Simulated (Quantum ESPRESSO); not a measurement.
**λ and ρ(T) of MoP (P-6m2) from pw.x, ph.x and EPW**

How strongly do phonons scatter the electrons of MoP (P-6m2), and how dense must the meshes be?

Program: Quantum ESPRESSO 7.5. Level of theory: DFT LDA, scalar-relativistic, plane waves, PseudoDojo 0.4.1 norm-conserving pseudopotentials. Results are calculated unless marked as measured.

Experimental background.

“Extremely high conductivity observed in the triple point topological metal MoP” (2019, pmc:6554310) reports for MoP, by specific heat (single crystal grown by chemical vapor transport): Sommerfeld coefficient γ (electronic specific heat coefficient) 2.37 mJ/(mol K²).

This is a report of a sequence of runs, with most program output left out.

### Step 1. Starting point

It takes space group P-6m2 (No. 187, hexagonal). Conventional cell: a = 3.223 Å, b = 3.223 Å, c = 3.191 Å, α = 90.00°, β = 90.00°, γ = 120.00°. Mo has 6 P at 2.45 Å nearest. P has 6 Mo at 2.45 Å nearest. Farther neighbours are not listed.

### Step 2. Relaxation

The cell is relaxed under the functional used for all that follows.

Contents of relax.in:

```
&control
   calculation = 'vc-relax'
   prefix = 'x'
   outdir = './tmp'
   pseudo_dir = './pseudo'
   tprnfor = .true.
   tstress = .true.
   etot_conv_thr = 1.0d-05
   forc_conv_thr = 4.0d-04
/
&system
   ibrav = 0
   nat = 2
   ntyp = 2
   ecutwfc = 80.0
   occupations = 'smearing'
   smearing = 'mv'
   degauss = 0.02
/
&electrons
   conv_thr = 1.0d-11
/
&ions
/
&cell
   press_conv_thr = 0.4
/
ATOMIC_SPECIES
 Mo     95.9500  Mo.upf
 P      30.9738  P.upf
CELL_PARAMETERS angstrom
     3.223000000    0.000000000    0.000000000
    -1.611500000    2.791199876    0.000000000
     0.000000000    0.000000000    3.191000000
ATOMIC_POSITIONS crystal
 Mo     0.000000000   0.000000000   0.000000000
 P      0.333333333   0.666666667   0.500000000
K_POINTS automatic
 8 8 9 0 0 0
```

Command:

```console
> OMP_NUM_THREADS=1 mpirun -n 8 pw.x -nk 8 -in relax.in > relax.out
```

Run time: 18 s. Hardware: 8 MPI ranks of Arm Neoverse V2, shared host.

This step gave:

```yaml
free_energy: -2105.6817 eV
pressure: -0.01167 GPa
volume_per_atom: 13.91 Å³/atom
```

The volume ends at 13.91 Å³ an atom, -3.1 % from the start.

### Step 3. Ground state

Linear response needs a tightly converged ground state.

Contents of scf.in:

```
&control
   calculation = 'scf'
   prefix = 'x'
   outdir = './tmp'
   pseudo_dir = './pseudo'
   tprnfor = .true.
   tstress = .true.
/
&system
   ibrav = 0
   nat = 2
   ntyp = 2
   ecutwfc = 80.0
   occupations = 'smearing'
   smearing = 'mv'
   degauss = 0.02
/
&electrons
   conv_thr = 1.0d-12
/
ATOMIC_SPECIES
 Mo     95.9500  Mo.upf
 P      30.9738  P.upf
CELL_PARAMETERS angstrom
     3.187484500    0.000000000    0.000000000
    -1.593742200    2.760442500    0.000000000
     0.000000000    0.000000000    3.161267100
ATOMIC_POSITIONS crystal
 Mo     0.000000000   0.000000000   0.000000000
 P      0.333333300   0.666666700   0.500000000
K_POINTS automatic
 8 8 9 0 0 0
```

Command:

```console
> OMP_NUM_THREADS=1 mpirun -n 8 pw.x -nk 8 -in scf.in > scf.out
```

It took 4.4 s on 8 MPI ranks.

Numbers from this step:

```yaml
fermi_energy: 17.84 eV
```

The Fermi level lies at 17.84 eV and the pressure is -0.012 GPa.

### Step 4. Phonons on the coarse mesh

ph.x gives the dynamical matrices and the changes of the potential on a coarse q mesh, which EPW interpolates.

Contents of ph.in:

```
phonons
&inputph
   prefix = 'x'
   outdir = './tmp'
   tr2_ph = 1.0d-14
   fildyn = 'x.dyn'
   fildvscf = 'dvscf'
   ldisp = .true.
   nq1 = 4
   nq2 = 4
   nq3 = 3
   alpha_mix(1) = 0.5
   amass(1) = 95.95
   amass(2) = 30.9738
/
```

Command:

```console
> OMP_NUM_THREADS=1 mpirun -n 8 ph.x -nk 8 -in ph.in > ph.out
```

Run time: 32 min. Hardware: 8 MPI ranks.

This step gave:

| Item | Value |
| --- | --- |
| lowest frequency off the zone centre | 105.0 cm⁻¹ |
| largest magnitude of the acoustic modes at the zone centre, before the sum rule | 7.964 cm⁻¹ |

Frequencies at the irreducible wavevectors:

```tsv
q1	q2	q3	star	mode 1 (cm⁻¹)	mode 2 (cm⁻¹)	mode 3 (cm⁻¹)	mode 4 (cm⁻¹)	mode 5 (cm⁻¹)	mode 6 (cm⁻¹)
0	0	0	1	-8	-8	-0.4	415.3	416.9	416.9
0	0	0.3333	2	162.7	162.7	250	347.1	347.1	457.1
0	0.25	0	6	105	141.9	187.1	392	405.6	444.8
0	0.25	0.3333	12	167.1	193.5	270.6	355.8	378.1	427.4
0	-0.5	0	3	129.4	208	238.9	363.3	392.7	450.2
0	-0.5	0.3333	6	189.5	200.3	257.2	362	398.6	424.6
0.25	0.25	0	6	175.8	201.6	229.7	364	395.7	439.3
0.25	0.25	0.3333	12	180.1	229.4	263.3	373.8	394.7	409.9
```

The lowest mode off the zone centre lies at 105 cm⁻¹ and the highest of all solved modes at 457 cm⁻¹, so the solved wavevectors are stable. The acoustic modes at the centre lie within 8.0 cm⁻¹ of zero before the sum rule is imposed.

### Step 5. Bands for the check

Bands on a path serve later as the test of the Wannier interpolation; inside the frozen window, points that lie on the coarse mesh match by construction, and those between them test it.

Contents of bands.in:

```
&control
   calculation = 'bands'
   prefix = 'x'
   outdir = './tmp'
   pseudo_dir = './pseudo'
   verbosity = 'high'
/
&system
   ibrav = 0
   nat = 2
   ntyp = 2
   ecutwfc = 80.0
   occupations = 'smearing'
   smearing = 'mv'
   degauss = 0.02
   nbnd = 42
/
&electrons
   conv_thr = 1.0d-10
/
ATOMIC_SPECIES
 Mo     95.9500  Mo.upf
 P      30.9738  P.upf
CELL_PARAMETERS angstrom
     3.187484500    0.000000000    0.000000000
    -1.593742200    2.760442500    0.000000000
     0.000000000    0.000000000    3.161267100
ATOMIC_POSITIONS crystal
 Mo     0.000000000   0.000000000   0.000000000
 P      0.333333300   0.666666700   0.500000000
K_POINTS crystal
45
 0.00000000 0.00000000 0.00000000 0.02222222
 0.05000000 0.00000000 0.00000000 0.02222222
 0.10000000 0.00000000 0.00000000 0.02222222
 0.15000000 0.00000000 0.00000000 0.02222222
[the list of k-points goes on]
```

Command:

```console
> OMP_NUM_THREADS=1 mpirun -n 8 pw.x -nk 8 -in bands.in > bands.out
```

Wall time 7.3 s (8 MPI ranks).

### Step 6. States on the coarse mesh

Wannier functions need the states on a full uniform k mesh, and the couplings need it to be a multiple of the q mesh.

Contents of nscf.in:

```
&control
   calculation = 'nscf'
   prefix = 'x'
   outdir = './tmp'
   pseudo_dir = './pseudo'
   verbosity = 'high'
/
&system
   ibrav = 0
   nat = 2
   ntyp = 2
   ecutwfc = 80.0
   occupations = 'smearing'
   smearing = 'mv'
   degauss = 0.02
   nbnd = 42
/
&electrons
   conv_thr = 1.0d-11
/
ATOMIC_SPECIES
 Mo     95.9500  Mo.upf
 P      30.9738  P.upf
CELL_PARAMETERS angstrom
     3.187484500    0.000000000    0.000000000
    -1.593742200    2.760442500    0.000000000
     0.000000000    0.000000000    3.161267100
ATOMIC_POSITIONS crystal
 Mo     0.000000000   0.000000000   0.000000000
 P      0.333333300   0.666666700   0.500000000
K_POINTS crystal
384
 0.00000000 0.00000000 0.00000000 0.00260417
 0.00000000 0.00000000 0.16666667 0.00260417
 0.00000000 0.00000000 0.33333333 0.00260417
 0.00000000 0.00000000 0.50000000 0.00260417
[the list of k-points goes on]
```

Command:

```console
> OMP_NUM_THREADS=1 mpirun -n 8 pw.x -nk 8 -in nscf.in > nscf.out
```

Wall time 55 s (8 MPI ranks).

Numbers from this step:

* Fermi energy: 17.91 eV

### Step 7. Wannier functions and couplings

Projections Mo s, d and P s, p start 10 Wannier functions; states up to 2.5 eV over the Fermi level are frozen, and the projected functions are kept without the localisation step. Hamiltonian, force constants and couplings go to real space.

Contents of epw1.in:

```
--
&inputepw
   prefix = 'x'
   outdir = './tmp'
   dvscf_dir = './save'
   elph = .true.
   etf_mem = 1
   nbndsub = 10
   bands_skipped = 'exclude_bands = 1-4'
   use_ws = .true.
   vme = 'wannier'
   asr_typ = 'crystal'
   nk1 = 8
   nk2 = 8
   nk3 = 6
   nq1 = 4
   nq2 = 4
   nq3 = 3
   amass(1) = 95.95
   amass(2) = 30.9738
   epwwrite = .true.
   epwread = .false.
   wannierize = .true.
   num_iter = 0
   dis_win_max = 57.84
   dis_froz_max = 20.336
   proj(1) = 'Mo:s;d'
   proj(2) = 'P:s;p'
   wdata(1) = 'dis_num_iter = 600'
   wdata(2) = 'guiding_centres = .true.'
   wdata(3) = 'num_print_cycles = 50'
   wdata(4) = 'dis_mix_ratio = 0.7'
   band_plot = .true.
   filkf = 'path.dat'
   filqf = 'path.dat'
   fsthick = 100.0
   efermi_read = .true.
   fermi_energy = 17.8357
/
```

Command:

```console
> OMP_NUM_THREADS=1 mpirun -n 8 epw.x -nk 8 -in epw1.in > epw1.out
```

Wall time 11 min (8 MPI ranks); 84 min of CPU time.

This step gave:

| Item | Value |
| --- | --- |
| r.m.s. error of the interpolated bands from 2 eV under to 1 eV over the Fermi level | 7.8 meV |
| largest error in that range | 46 meV |
| lowest interpolated frequency on the path | 0 cm⁻¹ |

Electronic bands along the path, in eV, zero at the Fermi level; # counts the bands kept:

```tsv
point	#3	#4	#5	#6	#7	#8	#9	#10
Γ	-3.45	-3.45	-0.72	0.26	0.26	4.23	4.23	5.61
halfway	-3.52	-3.09	-2.50	-0.13	1.78	2.78	3.33	7.17
M	-4.11	-3.97	-1.27	-0.48	1.75	2.44	4.73	6.18
0.40 of the way	-4.33	-4.04	-1.13	-0.94	1.23	2.10	5.53	7.06
K	-5.42	-3.91	-1.64	-0.11	0.66	0.78	7.06	8.97
0.45 of the way	-3.65	-3.47	-2.21	-0.59	1.27	2.42	4.43	7.96
Γ	-3.45	-3.45	-0.72	0.26	0.26	4.23	4.23	5.61
halfway	-3.02	-3.02	-1.30	-1.30	-0.37	4.37	4.37	6.36
A	-2.83	-2.83	-1.82	-1.82	1.32	2.98	2.98	7.99
halfway	-4.07	-3.87	-2.40	-0.52	1.70	2.56	5.06	8.84
L	-5.39	-4.59	-1.11	1.46	1.86	3.68	5.18	6.27
```

The same for Wannier interpolation:

```tsv
point	#3	#4	#5	#6	#7	#8	#9	#10
Γ	-3.45	-3.45	-0.72	0.26	0.26	4.34	4.35	10.18
M	-4.11	-3.97	-1.27	-0.48	1.75	2.44	5.80	12.15
K	-5.56	-3.91	-1.64	-0.11	0.70	0.78	7.25	12.90
Γ	-3.45	-3.45	-0.72	0.26	0.26	4.34	4.35	10.18
A	-2.83	-2.83	-1.82	-1.82	1.32	4.06	4.07	12.15
L	-5.39	-4.59	-1.11	1.46	1.86	4.57	7.34	10.16
```

The phonon branches at the labelled points (cm⁻¹):

```tsv
point	branch 1	branch 2	branch 3	branch 4	branch 5	branch 6
Γ	0	0	0	415	417	417
halfway	105	142	187	392	406	445
M	130	208	239	363	393	450
0.40 of the way	156	209	238	361	393	444
K	197	212	236	357	392	432
0.45 of the way	141	169	207	381	403	445
Γ	0	0	0	415	417	417
halfway	126	126	198	374	374	446
A	207	207	299	309	309	464
halfway	211	227	267	330	361	433
L	187	222	257	349	399	428
```

Near the Fermi level the interpolated bands miss those of pw.x by 8 meV r.m.s. and 46 meV at most, each level matched to the nearest interpolated one; the r.m.s. value is under the 60 meV set for going on.

### Step 8. Coupling and Tc: fine k 16×16×14, q 8×8×7, width 0.15 eV, window 0.61 eV

The couplings are interpolated to a fine mesh near the Fermi level; their sum gives α²F and λ, and the linearised gap equation gives Tc.

Contents of a2f-1.in:

```
--
&inputepw
   prefix = 'x'
   outdir = './tmp'
   dvscf_dir = './save'
   elph = .true.
   etf_mem = 1
   nbndsub = 10
   bands_skipped = 'exclude_bands = 1-4'
   use_ws = .true.
   vme = 'wannier'
   asr_typ = 'crystal'
   nk1 = 8
   nk2 = 8
   nk3 = 6
   nq1 = 4
   nq2 = 4
   nq3 = 3
   amass(1) = 95.95
   amass(2) = 30.9738
   epwwrite = .false.
   epwread = .true.
   wannierize = .false.
   nkf1 = 16
   nkf2 = 16
   nkf3 = 14
   nqf1 = 8
   nqf2 = 8
   nqf3 = 7
   mp_mesh_k = .true.
   ephwrite = .true.
   eliashberg = .true.
   liso = .true.
   limag = .true.
   tc_linear = .true.
   tc_linear_solver = 'lapack'
   fsthick = 0.61
   degaussw = 0.15
   degaussq = 0.5
   nqstep = 500
   muc = 0.13
   wscut = 0.3
   nsiter = 500
   nstemp = 7
   temps = 0.5 1.0 2.0 4.0 8.0 16.0 32.0
/
```

Command:

```console
> OMP_NUM_THREADS=1 mpirun -n 8 epw.x -nk 8 -in a2f-1.in > a2f-1.out
```

The job ended after 59 s (8 MPI ranks).

This step gave:

```
coupling constant λ                  : 0.2979
log mean phonon energy ħω_log        : 29.92 meV
density of states at the Fermi level : 0.4221 states/eV a spin and cell
Fermi level on the fine mesh         : 17.77 eV
```

The a2F by phonon energy; read off at these points:

phonon energy (meV), a2F and a bar:
```
      0.1      0.000 
      1.6      0.000 
      3.7      0.000 
      5.2      0.000 
      6.7      0.002 
      8.7      0.002 
     10.2      0.023 ##
     11.7      0.005 
     13.8      0.018 #
     15.3      0.011 #
     17.3      0.056 ####
     18.8      0.102 ########
     20.3      0.061 #####
     22.3      0.238 ###################
     22.8      0.378 ##############################
     23.9      0.134 ###########
     24.9      0.256 ####################
     25.4      0.236 ###################
     27.4      0.115 #########
     28.9      0.255 ####################
     29.4      0.334 ##########################
     30.4      0.041 ###
     32.4      0.105 ########
     34.0      0.008 #
     35.5      0.011 #
     37.5      0.000 
     39.0      0.001 
     40.5      0.004 
     42.5      0.017 #
     44.1      0.044 ###
     45.6      0.192 ###############
     47.6      0.205 ################
     48.1      0.276 ######################
     49.1      0.220 #################
     51.1      0.141 ###########
     52.6      0.362 #############################
     54.1      0.211 #################
     56.2      0.054 ####
     57.7      0.007 #
     59.2      0.000 
     61.2      0.000 
     62.7      0.000
```

λ = 0.298 and ħω_log = 29.9 meV. The eigenvalue stays under 1 down to 0.5 K.

### Step 9. Resistivity: fine k 20×20×16, q 10×10×8, adaptive width, window 0.32 eV

The Boltzmann equation is solved by iteration on a fine mesh; only states within the window around the Fermi level enter.

Contents of bte-1.in:

```
--
&inputepw
   prefix = 'x'
   outdir = './tmp'
   dvscf_dir = './save'
   elph = .true.
   etf_mem = 1
   nbndsub = 10
   bands_skipped = 'exclude_bands = 1-4'
   use_ws = .true.
   vme = 'wannier'
   asr_typ = 'crystal'
   nk1 = 8
   nk2 = 8
   nk3 = 6
   nq1 = 4
   nq2 = 4
   nq3 = 3
   amass(1) = 95.95
   amass(2) = 30.9738
   epwwrite = .false.
   epwread = .true.
   wannierize = .false.
   nkf1 = 20
   nkf2 = 20
   nkf3 = 16
   nqf1 = 10
   nqf2 = 10
   nqf3 = 8
   mp_mesh_k = .true.
   scattering = .true.
   iterative_bte = .true.
   epmatkqread = .false.
   assume_metal = .true.
   int_mob = .false.
   carrier = .false.
   ngaussw = -99
   mob_maxiter = 200
   broyden_beta = 0.7
   fsthick = 0.32
   degaussw = 0.0
   nstemp = 6
   temps = 150 200 273 300 400 500
   restart = .false.
   selecqread = .false.
/
```

Command:

```console
> OMP_NUM_THREADS=1 mpirun -n 8 epw.x -nk 8 -in bte-1.in > bte-1.out
```

The job ended after 58 s (8 MPI ranks; 7.7 min of CPU time).

This step gave:

* iterations: 18
* resistivity at 300 K: 12.18 μΩ cm

Resistivity, by row:

```tsv
T (K)	rho_xx (μΩ cm)	rho_yy	rho_zz	relaxation-time approximation, mean of the axes (μΩ cm)
150	8.417	8.417	6.925	7.472
200	9.572	9.572	7.981	8.509
273	12.08	12.08	9.65	10.61
300	13.12	13.12	10.32	11.47
400	17.13	17.13	13	14.86
500	21.15	21.15	15.89	18.33
```

ρ(300 K) = 12.2 μΩ cm, mean of the axes; the relaxation-time start gave 11.5. One mesh does not show convergence. The largest adaptive width printed is 0.56 eV, against a window of 0.32 eV outside which no state is counted.

### Step 10. Resistivity, input with a fault, fine q mesh 16×16×14, fine mesh 16×16×14

A variant of the settings follows.

bad.in, as its differences from bte-1.in of step 9:

```diff
@@ -23,8 +23,8 @@
    wannierize = .false.
-   nkf1 = 20
-   nkf2 = 20
-   nkf3 = 16
-   nqf1 = 10
-   nqf2 = 10
-   nqf3 = 8
+   nkf1 = 16
+   nkf2 = 16
+   nkf3 = 14
+   nqf1 = 16
+   nqf2 = 16
+   nqf3 = 14
    mp_mesh_k = .true.
@@ -39,3 +39,3 @@
    broyden_beta = 0.7
-   fsthick = 0.32
+   fsthick = 0.05
    degaussw = 0.0
```

Command:

```console
> OMP_NUM_THREADS=1 mpirun -n 8 epw.x -nk 8 -in bad.in > bad.out
```

The job ended after 28 s (8 MPI ranks; 3.7 min of CPU time).

This step gave:

| Item | Value |
| --- | --- |
| iterations | 21 |
| resistivity at 300 K | 10.15 μΩ cm |

Resistivity, by row:

```tsv
T (K)	rho_xx (μΩ cm)	rho_yy	rho_zz	relaxation-time approximation, mean of the axes (μΩ cm)
150	9.499	9.499	1.231	6.543
200	9.731	9.731	1.575	6.768
273	12.47	12.47	2.304	8.741
300	13.9	13.9	2.639	9.76
400	20.71	20.71	4.171	14.61
500	29.74	29.74	6.156	21.02
```

This input has a window narrower than the thermal spread, and its ρ(300 K) = 10.1 μΩ cm is no result.

### Step 11. Coupling and Tc: fine k 26×26×22, q 13×13×11, width 0.1 eV, window 0.41 eV

The sum is repeated with other meshes, delta width and window to test it.

Contents of a2f-2.in:

```
--
&inputepw
   prefix = 'x'
   outdir = './tmp'
   dvscf_dir = './save'
   elph = .true.
   etf_mem = 1
   nbndsub = 10
   bands_skipped = 'exclude_bands = 1-4'
   use_ws = .true.
   vme = 'wannier'
   asr_typ = 'crystal'
   nk1 = 8
   nk2 = 8
   nk3 = 6
   nq1 = 4
   nq2 = 4
   nq3 = 3
   amass(1) = 95.95
   amass(2) = 30.9738
   epwwrite = .false.
   epwread = .true.
   wannierize = .false.
   nkf1 = 26
   nkf2 = 26
   nkf3 = 22
   nqf1 = 13
   nqf2 = 13
   nqf3 = 11
   mp_mesh_k = .true.
   ephwrite = .true.
   eliashberg = .true.
   liso = .true.
   limag = .true.
   tc_linear = .true.
   tc_linear_solver = 'lapack'
   fsthick = 0.41
   degaussw = 0.1
   degaussq = 0.5
   nqstep = 500
   muc = 0.13
   wscut = 0.3
   nsiter = 500
   nstemp = 7
   temps = 0.5 1.0 2.0 4.0 8.0 16.0 32.0
/
```

Command:

```console
> OMP_NUM_THREADS=1 mpirun -n 8 epw.x -nk 8 -in a2f-2.in > a2f-2.out
```

It took 4.2 min on 8 MPI ranks; 33 min of CPU time.

This step gave:

- coupling constant λ: 0.2696
- log mean phonon energy ħω_log: 29.40 meV
- density of states at the Fermi level: 0.3357 states/eV a spin and cell
- Fermi level on the fine mesh: 17.78 eV

The a2F has structure finer than the step of the table below, so its rows give means over 2 meV, whole bins alone (the curve runs from 0.126 to 62.8 meV). Peaks (meV: height): 22.9: 0.267, 28.9: 0.240, 32.0: 0.0875, 48.7: 0.231, 52.2: 0.306.

The a2F by phonon energy; means over each step:

phonon energy (meV), a2F and a bar:
```
        2      0.000 
        4      0.001 
        6      0.001 
        8      0.002 
       10      0.003 
       12      0.013 ##
       14      0.015 ##
       16      0.034 ####
       18      0.058 #######
       20      0.075 #########
       22      0.187 #######################
       24      0.198 #########################
       26      0.141 ##################
       28      0.146 ##################
       30      0.134 #################
       32      0.065 ########
       34      0.014 ##
       36      0.003 
       38      0.000 
       40      0.003 
       42      0.018 ##
       44      0.058 #######
       46      0.136 #################
       48      0.196 #########################
       50      0.139 #################
       52      0.240 ##############################
       54      0.207 ##########################
       56      0.071 #########
       58      0.004 
       60      0.000
```

λ = 0.270 and ħω_log = 29.4 meV, against 0.298 and 29.9 with fine k 16×16×14, q 8×8×7, width 0.15 eV (-10 % in λ). The eigenvalue stays under 1 down to 0.5 K.

### Step 12. Coupling and Tc: fine k 26×26×22, q 13×13×11, width 0.05 eV, window 0.3 eV

The sum is repeated with other delta width and window to test it.

a2f-3.in, as its differences from a2f-2.in of step 11:

```diff
@@ -36,4 +36,4 @@
    tc_linear_solver = 'lapack'
-   fsthick = 0.41
-   degaussw = 0.1
+   fsthick = 0.3
+   degaussw = 0.05
    degaussq = 0.5
```

Command:

```console
> OMP_NUM_THREADS=1 mpirun -n 8 epw.x -nk 8 -in a2f-3.in > a2f-3.out
```

Wall time 3.4 min (8 MPI ranks).

This step gave:

* coupling constant λ: 0.2785
* log mean phonon energy ħω_log: 29.37 meV
* density of states at the Fermi level: 0.3962 states/eV a spin and cell

(Part 1 of 2 ends here.)

[The logs of pw.x and epw.x are selected lines.]

[Logs are printed without paths, hosts, clocks, repeated set-up lines and the standing remarks that a program may print on its own settings, such as how far it seeks lower states.]

[Hosts, paths, dates, database ids (printed as entryN), source tags and the programs' standing remarks are cut or masked in the printed files.]
